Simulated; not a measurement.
# Ta_Sn in SnO2 (P4_2/mnm), charge −1

Wanted: the geometry of Ta_Sn at charge −1 in SnO2 (P4_2/mnm), and the states that it brings. We take a cell of 72 host atoms with 1 Sn taken out and 1 Ta put in.

Main program and level: unnamed code; plane-wave PAW DFT, r2SCAN; relaxation and single points of a defect supercell at fixed charge in a uniform background.

### Step 1. Set-up

The cell holds 72 atoms: 23 Sn, 48 O and 1 Ta. Its edges and angles: a = 9.516 Å, b = 9.516 Å, c = 9.602 Å, α = 90.0°, β = 90.0°, γ = 90.0°. It derives from SnO2 (space group P4_2/mnm). Nearest the centre at fractional (0.500, 0.500, 0.667): Ta68 at 0.00 Å, O71 at 2.06 Å, O18 at 2.06 Å, O28 at 2.07 Å, O45 at 2.07 Å, O34 at 2.07 Å, O51 at 2.07 Å, Sn62 at 3.20 Å. The cell carries charge −1.

The host's dielectric constants go in as inputs: (4.60, 4.60, 4.91) for the electrons alone, (13.48, 13.48, 10.42) with the ions, from a response run on this crystal (DFPT, PBEsol) at that run's own cell.

The cell's shortest repeat is 9.5 Å.

### Step 2. Relaxation, r2SCAN

Each atom starts 0.05 Å or so off its site in a random direction: a symmetric start keeps its symmetry, and would miss off-centre moves and Jahn–Teller distortions. Forces are taken at one point at (¼, ¼, ¼). The cell holds 1 electron more than the neutral one, with a uniform background that keeps it neutral on the whole.

qm1.relax/input.yaml

```yaml
crystal:
  lattice:
    - [9.51550307, 0.0, 0.0]
    - [0.0, 9.51550307, 0.0]
    - [0.0, 0.0, 9.60204439]
  atoms:
    - { symbol: Sn, position: [0.25, 0.25, 0.16666667] }
    - { symbol: Sn, position: [0.0, 0.0, 0.0] }
    - { symbol: O, position: [0.09702862, 0.40297138, 0.16666667] }
    - { symbol: O, position: [0.40297138, 0.09702862, 0.16666667] }
    - { symbol: O, position: [0.15297138, 0.15297138, 0.0] }
    - { symbol: O, position: [0.34702862, 0.34702862, 0.0] }
    - { symbol: Sn, position: [0.25, 0.25, 0.5] }
    - { symbol: Sn, position: [0.0, 0.0, 0.33333333] }
    - { symbol: O, position: [0.09702862, 0.40297138, 0.5] }
    - { symbol: O, position: [0.40297138, 0.09702862, 0.5] }
    - { symbol: O, position: [0.15297138, 0.15297138, 0.33333333] }
    - { symbol: O, position: [0.34702862, 0.34702862, 0.33333333] }
    - { symbol: Sn, position: [0.25, 0.25, 0.83333333] }
    - { symbol: Sn, position: [0.0, 0.0, 0.66666667] }
    - { symbol: O, position: [0.09702862, 0.40297138, 0.83333333] }
    - { symbol: O, position: [0.40297138, 0.09702862, 0.83333333] }
    - { symbol: O, position: [0.15297138, 0.15297138, 0.66666667] }
    - { symbol: O, position: [0.34702862, 0.34702862, 0.66666667] }
    - { symbol: Sn, position: [0.25, 0.75, 0.16666667] }
    - { symbol: Sn, position: [0.0, 0.5, 0.0] }
    - { symbol: O, position: [0.09702862, 0.90297138, 0.16666667] }
    - { symbol: O, position: [0.40297138, 0.59702862, 0.16666667] }
    - { symbol: O, position: [0.15297138, 0.65297138, 0.0] }
    - { symbol: O, position: [0.34702862, 0.84702862, 0.0] }
    - { symbol: Sn, position: [0.25, 0.75, 0.5] }
    - { symbol: Sn, position: [0.0, 0.5, 0.33333333] }
    - { symbol: O, position: [0.09702862, 0.90297138, 0.5] }
    - { symbol: O, position: [0.40297138, 0.59702862, 0.5] }
    - { symbol: O, position: [0.15297138, 0.65297138, 0.33333333] }
    - { symbol: O, position: [0.34702862, 0.84702862, 0.33333333] }
    - { symbol: Sn, position: [0.25, 0.75, 0.83333333] }
    - { symbol: Sn, position: [0.0, 0.5, 0.66666667] }
    - { symbol: O, position: [0.09702862, 0.90297138, 0.83333333] }
    - { symbol: O, position: [0.40297138, 0.59702862, 0.83333333] }
    - { symbol: O, position: [0.15297138, 0.65297138, 0.66666667] }
    - { symbol: O, position: [0.34702862, 0.84702862, 0.66666667] }
    - { symbol: Sn, position: [0.75, 0.25, 0.16666667] }
    - { symbol: Sn, position: [0.5, 0.0, 0.0] }
    - { symbol: O, position: [0.59702862, 0.40297138, 0.16666667] }
    - { symbol: O, position: [0.90297138, 0.09702862, 0.16666667] }
    - { symbol: O, position: [0.65297138, 0.15297138, 0.0] }
    - { symbol: O, position: [0.84702862, 0.34702862, 0.0] }
    - { symbol: Sn, position: [0.75, 0.25, 0.5] }
    - { symbol: Sn, position: [0.5, 0.0, 0.33333333] }
    - { symbol: O, position: [0.59702862, 0.40297138, 0.5] }
    - { symbol: O, position: [0.90297138, 0.09702862, 0.5] }
    - { symbol: O, position: [0.65297138, 0.15297138, 0.33333333] }
    - { symbol: O, position: [0.84702862, 0.34702862, 0.33333333] }
    - { symbol: Sn, position: [0.75, 0.25, 0.83333333] }
    - { symbol: Sn, position: [0.5, 0.0, 0.66666667] }
    - { symbol: O, position: [0.59702862, 0.40297138, 0.83333333] }
    - { symbol: O, position: [0.90297138, 0.09702862, 0.83333333] }
    - { symbol: O, position: [0.65297138, 0.15297138, 0.66666667] }
    - { symbol: O, position: [0.84702862, 0.34702862, 0.66666667] }
    - { symbol: Sn, position: [0.75, 0.75, 0.16666667] }
    - { symbol: Sn, position: [0.5, 0.5, 0.0] }
    - { symbol: O, position: [0.59702862, 0.90297138, 0.16666667] }
    - { symbol: O, position: [0.90297138, 0.59702862, 0.16666667] }
    - { symbol: O, position: [0.65297138, 0.65297138, 0.0] }
    - { symbol: O, position: [0.84702862, 0.84702862, 0.0] }
    - { symbol: Sn, position: [0.75, 0.75, 0.5] }
    - { symbol: Sn, position: [0.5, 0.5, 0.33333333] }
    - { symbol: O, position: [0.59702862, 0.90297138, 0.5] }
    - { symbol: O, position: [0.90297138, 0.59702862, 0.5] }
    - { symbol: O, position: [0.65297138, 0.65297138, 0.33333333] }
    - { symbol: O, position: [0.84702862, 0.84702862, 0.33333333] }
    - { symbol: Sn, position: [0.75, 0.75, 0.83333333] }
    - { symbol: Ta, position: [0.5, 0.5, 0.66666667] }
    - { symbol: O, position: [0.59702862, 0.90297138, 0.83333333] }
    - { symbol: O, position: [0.90297138, 0.59702862, 0.83333333] }
    - { symbol: O, position: [0.65297138, 0.65297138, 0.66666667] }
    - { symbol: O, position: [0.84702862, 0.84702862, 0.66666667] }
  host:
    repeats: [2, 2, 3]
    atoms:
      - { symbol: Sn, position: [0.5, 0.5, 0.5] }
      - { symbol: Sn, position: [0.0, 0.0, 0.0] }
      - { symbol: O, position: [0.19405723, 0.80594277, 0.5] }
      - { symbol: O, position: [0.80594277, 0.19405723, 0.5] }
      - { symbol: O, position: [0.30594277, 0.30594277, 0.0] }
      - { symbol: O, position: [0.69405723, 0.69405723, 0.0] }
total_charge: -1
basis:
  ecutwfc: 500
  xc_grid: 2
hamiltonian:
  xc: r2scan
  pseudopotentials: { kind: paw, paw: { folder: soft_1 } }
kpoints:
  mp_grid: { grid: [1, 1, 1], shift: [0.25, 0.25, 0.25] }
scf:
  occupations: { method: fixed }
  max_iter: 100
output:
  forces: true
  charged_corrections:
    epsilon: [4.6, 4.6, 4.91]
    static_epsilon: [13.48, 13.48, 10.42]
    defect_position: [0.5, 0.5, 0.666667]
relax:
  f_tol: 0.02
  max_steps: 80
  random_displacement: { amplitude: 0.05, seed: 4763 }
checkpoint:
  write: "../qm1.relax.run"
  compress: false
  write_wavefunctions: true
  write_every: 100000
```

On the command line:

```sh
$ dft run input.yaml --threads 4 --pin off --max-ram 15073MiB --backend cpu --events-out ev --progress --plain --runs-dir out
```

Numbers of over 12 decimals in the logs are rounded to 6 here.

Log:

```text
[... repeated set-up lines and file paths are left out, and long positions are rounded to six places ...]
Engine: dft, aarch64-unknown-linux-gnu
Pseudopotentials: kind: paw
Pseudopotential: Sn, paw, valence charge 14, recommended cutoff 500 eV (meta_gga), soft_1/Sn.paw
Pseudopotential: O, paw, valence charge 6, recommended cutoff 500 eV (meta_gga), soft_1/O.paw
Pseudopotential: Ta, paw, valence charge 13, recommended cutoff 500 eV (meta_gga), soft_1/Ta.paw
Functional definition: r2SCAN
  parameter k0 = 0.174
  parameter k1 = 0.065
  parameter a1 = 4.9479
  exchange = r2scan_x(k0 = k0, k1 = k1, a1 = a1)
  correlation = r2scan_c
Crystal: 72 atoms, lattice volume = 869.415 Å³
Basis set: ecut = 500 eV, 22119 PW (Γ), exchange–correlation on 144×144×144 points (8 copies of the dense FFT grid, shifted against one another)
Bands: 384, of which v1, the nominal top of the filled ones, is band 312 counted from 1 (311 counted from 0)
Symmetry: 1 space group operations
k-points: 1
Non-local potential: Sn, projectors of the file, l = 0: 2, l = 1: 2, l = 2: 2, l = 3: 1
Non-local potential: O, projectors of the file, l = 0: 2, l = 1: 2, l = 2: 1
Non-local potential: Ta, projectors of the file, l = 0: 3, l = 1: 2, l = 2: 2, l = 3: 1
PAW form: soft (Blöchl's): semilocal exchange-correlation on the pseudo side does not see the compensation charge
PAW frozen core: Sn, regenerated for the run's functional (the file was generated under x = pbe(κ = 0.804, μ = 0.219515), c = pbe(β = 0.066725))
PAW frozen core: O, regenerated for the run's functional (the file was generated under x = pbe(κ = 0.804, μ = 0.219515), c = pbe(β = 0.066725))
PAW frozen core: Ta, regenerated for the run's functional (the file was generated under x = pbe(κ = 0.804, μ = 0.219515), c = pbe(β = 0.066725))
PAW one-centre angular grid: Sn, 590 points (default); XC on 160 Gauss nodes
PAW one-centre angular grid: O, 302 points (default); XC on 160 Gauss nodes
PAW one-centre angular grid: Ta, 590 points (default); XC on 160 Gauss nodes
Initial density: superposition of atomic densities (chi_scale 0.1, normalization cell, long waves kept (reshape's long-wave potential 0.15 eV rms))
Initial wavefunctions: pseudopotential atomic-orbital guess
Functional: x = r2scan, c = r2scan; τ floored in thin density (d = 2e-4 eV/Å³)
SCF iter   1: F=—  HF=-176128.133851 eV  |F-HF|=—  |Δ(HF+E_count)|=         —  Δρ=7.96e-2  dr2=4.48e1  dr2_τ=6.26e0  ethr=3.10e-3  ⟨swp⟩=4.0  Hψ=1229  notcnv=0  defer=70
preconditioner: auto → Resta (q_TF=auto, 2.582 Å⁻¹)  ε∞=3.3  [insulator: Δε(μ)=0.176 eV  Ē_g=20.650 eV  n_scr=250 (ndim 8)  ℏωp=31.3 eV  f_vac=0.000  ε∞_Penn≈3.3]
SCF iter   2: F=—  HF=-176125.410914 eV  |F-HF|=—  |Δ(HF+E_count)|=    2.72e0  Δρ=4.64e-2  dr2=2.13e1  dr2_τ=1.74e0  ethr=3.10e-3  ⟨swp⟩=2.0  Hψ=615  notcnv=0  defer=65
SCF iter   3: F=—  HF=-176128.042055 eV  |F-HF|=—  |Δ(HF+E_count)|=    2.63e0  Δρ=2.57e-2  dr2=9.45e0  dr2_τ=1.20e0  ethr=3.10e-3  ⟨swp⟩=2.0  Hψ=1054  notcnv=0  defer=70
SCF iter   4: F=—  HF=-176127.171295 eV  |F-HF|=—  |Δ(HF+E_count)|=   8.71e-1  Δρ=1.38e-2  dr2=3.71e0  dr2_τ=1.39e-1  ethr=1.51e-3  ⟨swp⟩=3.0  Hψ=442  notcnv=0  defer=70
SCF iter   5: F=—  HF=-176126.474412 eV  |F-HF|=—  |Δ(HF+E_count)|=   6.97e-1  Δρ=5.55e-3  dr2=3.98e-1  dr2_τ=2.53e-2  ethr=5.95e-4  ⟨swp⟩=3.0  Hψ=737  notcnv=0  defer=69
SCF iter   6: F=—  HF=-176126.473317 eV  |F-HF|=—  |Δ(HF+E_count)|=   1.10e-3  Δρ=1.81e-2  dr2=7.87e0  dr2_τ=3.68e-1  ethr=6.38e-5  ⟨swp⟩=3.0  Hψ=634  notcnv=0  defer=70  recentre
SCF iter   7: F=—  HF=-176126.584071 eV  |F-HF|=—  |Δ(HF+E_count)|=   1.11e-1  Δρ=5.84e-3  dr2=7.71e-1  dr2_τ=3.44e-2  ethr=6.38e-5  ⟨swp⟩=4.0  Hψ=637  notcnv=0  defer=70
SCF iter   8: F=—  HF=-176126.533339 eV  |F-HF|=—  |Δ(HF+E_count)|=   5.07e-2  Δρ=4.87e-3  dr2=5.60e-1  dr2_τ=2.56e-2  ethr=6.38e-5  ⟨swp⟩=3.0  Hψ=322  notcnv=0  defer=70
SCF iter   9: F=—  HF=-176126.481715 eV  |F-HF|=—  |Δ(HF+E_count)|=   5.16e-2  Δρ=3.88e-3  dr2=3.46e-1  dr2_τ=1.57e-2  ethr=6.38e-5  ⟨swp⟩=3.0  Hψ=323  notcnv=0  defer=70
SCF iter  10: F=—  HF=-176126.456222 eV  |F-HF|=—  |Δ(HF+E_count)|=   2.55e-2  Δρ=3.18e-3  dr2=2.34e-1  dr2_τ=1.08e-2  ethr=5.55e-5  ⟨swp⟩=2.0  Hψ=418  notcnv=0  defer=69
SCF iter  11: F=—  HF=-176126.425666 eV  |F-HF|=—  |Δ(HF+E_count)|=   3.06e-2  Δρ=9.84e-4  dr2=2.00e-2  dr2_τ=8.23e-4  ethr=3.75e-5  ⟨swp⟩=3.0  Hψ=634  notcnv=0  defer=70
SCF iter  12: F=—  HF=-176126.712838 eV  |F-HF|=—  |Δ(HF+E_count)|=   2.87e-1  Δρ=2.26e-2  dr2=1.18e1  dr2_τ=5.32e-1  ethr=3.21e-6  ⟨swp⟩=3.0  Hψ=756  notcnv=0  defer=70
SCF iter  13: F=—  HF=-176126.593403 eV  |F-HF|=—  |Δ(HF+E_count)|=   1.19e-1  Δρ=2.19e-2  dr2=1.10e1  dr2_τ=4.97e-1  ethr=3.21e-6  ⟨swp⟩=2.0  Hψ=729  notcnv=0  defer=70
SCF iter  14: F=—  HF=-176126.543127 eV  |F-HF|=—  |Δ(HF+E_count)|=   5.03e-2  Δρ=2.13e-2  dr2=1.05e1  dr2_τ=4.73e-1  ethr=3.21e-6  ⟨swp⟩=2.0  Hψ=442  notcnv=0  defer=68
SCF iter  15: F=—  HF=-176126.465692 eV  |F-HF|=—  |Δ(HF+E_count)|=   7.74e-2  Δρ=3.44e-3  dr2=2.74e-1  dr2_τ=1.25e-2  ethr=3.21e-6  ⟨swp⟩=4.0  Hψ=758  notcnv=0  defer=70
SCF iter  16: F=—  HF=-176126.432751 eV  |F-HF|=—  |Δ(HF+E_count)|=   3.29e-2  Δρ=2.15e-3  dr2=1.06e-1  dr2_τ=3.58e-3  ethr=3.21e-6  ⟨swp⟩=3.0  Hψ=635  notcnv=0  defer=70
SCF iter  17: F=—  HF=-176126.425148 eV  |F-HF|=—  |Δ(HF+E_count)|=   7.60e-3  Δρ=4.26e-4  dr2=1.88e-3  dr2_τ=5.29e-5  ethr=3.21e-6  ⟨swp⟩=3.0  Hψ=635  notcnv=0  defer=70
SCF iter  18: F=—  HF=-176126.434683 eV  |F-HF|=—  |Δ(HF+E_count)|=   9.54e-3  Δρ=2.20e-3  dr2=1.12e-1  dr2_τ=5.05e-3  ethr=3.01e-7  ⟨swp⟩=2.0  Hψ=698  notcnv=0  defer=67
SCF iter  19: F=—  HF=-176126.428500 eV  |F-HF|=—  |Δ(HF+E_count)|=   6.18e-3  Δρ=1.52e-3  dr2=5.31e-2  dr2_τ=2.25e-3  ethr=3.01e-7  ⟨swp⟩=2.0  Hψ=633  notcnv=0  defer=68
SCF iter  20: F=—  HF=-176126.426770 eV  |F-HF|=—  |Δ(HF+E_count)|=   1.73e-3  Δρ=9.56e-4  dr2=2.09e-2  dr2_τ=9.08e-4  ethr=3.01e-7  ⟨swp⟩=2.0  Hψ=632  notcnv=0  defer=69
SCF iter  21: F=—  HF=-176126.426184 eV  |F-HF|=—  |Δ(HF+E_count)|=   5.86e-4  Δρ=4.00e-4  dr2=3.35e-3  dr2_τ=1.43e-4  ethr=3.01e-7  ⟨swp⟩=2.0  Hψ=440  notcnv=0  defer=70
SCF iter  22: F=—  HF=-176126.426947 eV  |F-HF|=—  |Δ(HF+E_count)|=   7.63e-4  Δρ=1.07e-3  dr2=2.65e-2  dr2_τ=1.19e-3  ethr=3.01e-7  ⟨swp⟩=2.0  Hψ=440  notcnv=0  defer=69  recentre
SCF iter  23: F=—  HF=-176126.426300 eV  |F-HF|=—  |Δ(HF+E_count)|=   6.47e-4  Δρ=6.26e-4  dr2=9.13e-3  dr2_τ=4.13e-4  ethr=3.01e-7  ⟨swp⟩=2.0  Hψ=320  notcnv=0  defer=70
SCF iter  24: F=—  HF=-176126.426342 eV  |F-HF|=—  |Δ(HF+E_count)|=   4.17e-5  Δρ=9.52e-4  dr2=2.04e-2  dr2_τ=9.20e-4  ethr=3.01e-7  ⟨swp⟩=2.0  Hψ=630  notcnv=0  defer=70
SCF iter  25: F=—  HF=-176126.426081 eV  |F-HF|=—  |Δ(HF+E_count)|=   2.61e-4  Δρ=2.44e-4  dr2=1.41e-3  dr2_τ=2.51e-4  ethr=3.01e-7  ⟨swp⟩=2.0  Hψ=440  notcnv=0  defer=70
SCF iter  26: F=—  HF=-176126.426076 eV  |F-HF|=—  |Δ(HF+E_count)|=   5.21e-6  Δρ=1.05e-4  dr2=2.56e-4  dr2_τ=8.26e-7  ethr=2.26e-7  ⟨swp⟩=1.0  Hψ=319  notcnv=0  defer=70
SCF iter  27: F=-176126.426073 eV  HF=-176126.426073 eV  |F-HF|=4.70e-8  |Δ(HF+E_count)|=   2.74e-6  Δρ=8.09e-6  dr2=5.73e-7  dr2_τ=5.81e-7  ethr=1.60e-9  ⟨swp⟩=3.0  Hψ=1023  notcnv=0
SCF 1 converged in 27 iterations: F = -176126.426073 eV  dr2 = 5.73e-7
  greatest PAW one-centre occupation: 1.000 electrons in one spin orbital (limit 2), on the Ta atom at site 67 (counted from 0), in its partial waves of l = 0
relax step   1: F+E_penalty+E_count = -176126.42607287 eV  Δ(F+E_penalty+E_count) = +0.000e0 eV  max|allowed force component| = 2.777e0 eV/Å  Δτ_max = 0.0000 Å  (27 SCF iters, dr2 threshold 1.00e-5 eV, accepted)
[... the SCF cycles and remarks between the steps are left out from here to the last step ...]
relax step   2: F+E_penalty+E_count = -176128.14250167 eV  Δ(F+E_penalty+E_count) = -1.716e0 eV  max|allowed force component| = 7.429e-1 eV/Å  Δτ_max = 0.0840 Å  (6 SCF iters, dr2 threshold 1.00e-4 eV, accepted)
relax step   3: F+E_penalty+E_count = -176128.46678095 eV  Δ(F+E_penalty+E_count) = -3.243e-1 eV  max|allowed force component| = 9.730e-2 eV/Å  Δτ_max = 0.0563 Å  (6 SCF iters, dr2 threshold 3.45e-5 eV, accepted)
relax step   4: F+E_penalty+E_count = -176128.44789422 eV  Δ(F+E_penalty+E_count) = +1.889e-2 eV  max|allowed force component| = 1.830e-1 eV/Å  Δτ_max = 0.0200 Å  (6 SCF iters, dr2 threshold 5.92e-7 eV, rejected (line search))
relax step   5: F+E_penalty+E_count = -176128.47062976 eV  Δ(F+E_penalty+E_count) = -3.849e-3 eV  max|allowed force component| = 5.104e-2 eV/Å  Δτ_max = 0.0100 Å  (7 SCF iters, accepted)
SCF iter   1: F=—  HF=-176128.469623 eV  |F-HF|=—  |Δ(HF+E_count)|=         —  Δρ=2.01e-4  dr2=2.17e-4  dr2_τ=1.21e-3  ethr=1.63e-7  ⟨swp⟩=4.0  Hψ=855  notcnv=0  defer=70
SCF iter   2: F=—  HF=-176128.469784 eV  |F-HF|=—  |Δ(HF+E_count)|=   1.61e-4  Δρ=9.68e-5  dr2=4.45e-5  dr2_τ=3.23e-6  ethr=3.47e-8  ⟨swp⟩=2.0  Hψ=726  notcnv=0  defer=65
SCF iter   3: F=—  HF=-176128.470909 eV  |F-HF|=—  |Δ(HF+E_count)|=   1.12e-3  Δρ=3.09e-5  dr2=7.85e-6  dr2_τ=9.14e-7  ethr=7.14e-9  ⟨swp⟩=2.0  Hψ=619  notcnv=0  defer=65
SCF iter   4: F=—  HF=-176128.470910 eV  |F-HF|=—  |Δ(HF+E_count)|=   1.57e-6  Δρ=1.65e-5  dr2=1.81e-6  dr2_τ=2.50e-7  ethr=1.26e-9  ⟨swp⟩=2.0  Hψ=510  notcnv=0  defer=65
SCF iter   5: F=-176128.470910 eV  HF=-176128.470910 eV  |F-HF|=1.19e-9  |Δ(HF+E_count)|=   2.88e-8  Δρ=3.26e-6  dr2=9.56e-8  dr2_τ=1.16e-8  ethr=1.60e-11  ⟨swp⟩=3.0  Hψ=1520  notcnv=0
SCF 6 converged in 5 iterations: F = -176128.470910 eV  dr2 = 9.56e-8
relax step   6: F+E_penalty+E_count = -176128.47091011 eV  Δ(F+E_penalty+E_count) = -2.804e-4 eV  max|allowed force component| = 3.833e-3 eV/Å  Δτ_max = 0.0021 Å  (5 SCF iters, accepted)
NSCF: frozen V_eff on 1 k-points
the band table was solved once a step of the walk had ended and its energy, with any forces and stress, was formed, with the checks that follow a solve (1681 applications of the Hamiltonian). They found nothing against the state; [...]
iter 1 solved again at ethr=1.53e-11 eV; its pass at ethr=3.10e-3 eV (dr2=9.52e-8 eV) is discarded
SCF iter   1: F=—  HF=-176128.470910 eV  |F-HF|=—  |Δ(HF+E_count)|=         —  Δρ=3.26e-6  dr2=9.56e-8  dr2_τ=1.16e-8  ethr=1.53e-11  ⟨swp⟩=1.0  Hψ=1067  notcnv=0
SCF iter   2: F=-176128.470910 eV  HF=-176128.470910 eV  |F-HF|=1.15e-8  |Δ(HF+E_count)|=   1.20e-8  Δρ=1.82e-6  dr2=2.93e-8  dr2_τ=1.77e-9  ethr=1.53e-11  ⟨swp⟩=4.0  Hψ=1009  notcnv=0
SCF 7 converged in 2 iterations: F = -176128.470910 eV  dr2 = 2.93e-8
NSCF: frozen V_eff on 1 k-points
the band table was solved once a step of the walk had ended and its energy, with any forces and stress, was formed, with the checks that follow a solve (1214 applications of the Hamiltonian). They found nothing against the state; [...]
SCF converged after 2 iterations
Free energy (F): -176128.470910 eV
Harris-Foulkes:  -176128.470910 eV  (|F-HF|=1.15e-8)
Internal energy: -176128.470910 eV  (E = F + TS)
E sigma→0 (E₀):  -176128.470910 eV
Fermi energy:    11.895179 eV
--- Per-component energies (eV) ---
  E_band       = -2034.185228
  E_kinetic    = 12498.782050
  E_local      = -38082.430891  (includes V_loc(G=0)·N_el)
  E_nonlocal   = 5824.127875
  E_hartree    = 17247.705190
  E_xc         = -6363.081382
  E_vxc        = -7111.614304  (∫ρ·V_xc dr)
  E_paw        = -117447.699881  (= ΣΔE_a)
  E_vpaw       = -10101.471481  (= ΣTr[D̂ρ^β])
  E_aug_tail   = 0.014706  (compensation charges beyond the density's cutoff)
  E_vtau       = 442.995922  (kinetic-family band-sum trace: ∫τ·v_τ [+ j·A + Jᵃ·Aᵃ] dr)
  E_ewald      = -49820.511254
  E_core_change = 14.622676  (= ΣΔE_core)
  E_smearing   = -0.000000  (= −TS)
  E_closure    = 0.000000  (closes the sum)
  E_deformation_potential = -17.712734  (in the stress; not in F)
  Σ components = -176128.470910   (vs F -176128.470910, Δ=0.00e0)
--- Forces (eV/Å), atoms counted from 1 ---
  atom   1  Sn     0.00215810     0.00233739     0.00026450
  atom   2  Sn     0.00005144     0.00014775     0.00020836
  [... 15 atoms left out ...]
  atom  18  O     -0.00212896    -0.00114596     0.00003830
  [... 9 atoms left out ...]
  atom  28  O     -0.00120431    -0.00005743    -0.00318029
  [... 5 atoms left out ...]
  atom  34  O     -0.00025290     0.00047779     0.00380081
  [... 10 atoms left out ...]
  atom  45  O     -0.00042928    -0.00001173    -0.00159100
  [... 5 atoms left out ...]
  atom  51  O     -0.00009951     0.00013028     0.00171551
  [... 1 atom left out ...]
  atom  53  O     -0.00020972    -0.00161929    -0.00021395
  [... 2 atoms left out ...]
  atom  56  Sn     0.00037724     0.00039668    -0.00146165
  [... 5 atoms left out ...]
  atom  62  Sn    -0.00026105     0.00027605     0.00216617
  [... 5 atoms left out ...]
  atom  68  Ta     0.00031157     0.00034456    -0.00082246
  [... 2 atoms left out ...]
  atom  71  O      0.00162311     0.00278315    -0.00024722
  [... 1 atom left out ...]
  max |Σ_I F_I| component: 1.18e-3 eV/Å
--- Charged-cell corrections in eV (Makov–Payne, q = -1.000 e, ε = [13.480, 13.480, 10.420]) ---
  F (periodic)     = -176128.470910  (uncorrected; the corrections below are reported, never added to it)
  E_corr1          = +0.171879  (monopole, q²α_M/2ε̄L, of the cell on which ε is isotropic)
  F Makov-Payne    = -176128.299031  (F + E_corr1; no measured alignment; for a localised charge, not one spread in a band: unchecked)
  no potential alignment in this run, which stands beside a crystal: run the host's input off dft write-host-input, and read the two finished runs by dft place-levels (neither reads a slab, a wire or a sheet, whose cell leaves a vacuum)
--- Band table (eV) ---
  k-point 0: bands = ["-60.8000", "-26.7182", "-26.6600", "-26.5593", [... 376 left out ...] "20.7351", "20.8697", "20.8936", "20.9658"]
--- Relaxed structure (6 steps of the walk, 5 accepted, 0 SCFs on fresh bases) ---
  F+E_penalty+E_count = -176128.47091011 eV   max|allowed force component| = 3.833e-3 eV/Å
  atoms:
    - { symbol: Sn, position: [0.250408, 0.251054, 0.166574] }
    - { symbol: Sn, position: [-0.000134, 0.000499, 0.000369] }
    [... 15 atoms left out ...]
    - { symbol: O, position: [0.351459, 0.352051, 0.666941] }
    [... 9 atoms left out ...]
    - { symbol: O, position: [0.404185, 0.595856, 0.508444] }
    [... 5 atoms left out ...]
    - { symbol: O, position: [0.404546, 0.596223, 0.824710] }
    [... 10 atoms left out ...]
    - { symbol: O, position: [0.595220, 0.404791, 0.508415] }
    [... 5 atoms left out ...]
    - { symbol: O, position: [0.595596, 0.405167, 0.824746] }
    [... 1 atom left out ...]
    - { symbol: O, position: [0.653056, 0.152769, 0.666250] }
    [... 2 atoms left out ...]
    - { symbol: Sn, position: [0.499863, 0.500503, 0.000661] }
    [... 5 atoms left out ...]
    - { symbol: Sn, position: [0.499889, 0.500521, 0.332495] }
    [... 5 atoms left out ...]
    - { symbol: Ta, position: [0.499892, 0.500492, 0.666582] }
    [... 2 atoms left out ...]
    - { symbol: O, position: [0.648342, 0.648920, 0.666226] }
    [... 1 atom left out ...]
```

It took 3.3 min on 4 threads of Arm Neoverse V2, shared host; peak memory 2.8 GiB; 13 min of CPU time.

[end of part 1 of 2]

[Logs are printed without paths, hosts, clocks, repeated set-up lines and the standing remarks that a program may print on its own settings, such as how far it seeks lower states.]

[Hosts, paths, dates, database ids (printed as entryN), source tags and the programs' standing remarks are cut or masked in the printed files.]

[A defect's name tells the site on which it was built; relaxed atoms can leave that site.]

[For some hosts the program warned that the k-mesh of the response run may be too coarse for force constants and the static dielectric constant; such warnings are not shown here.]
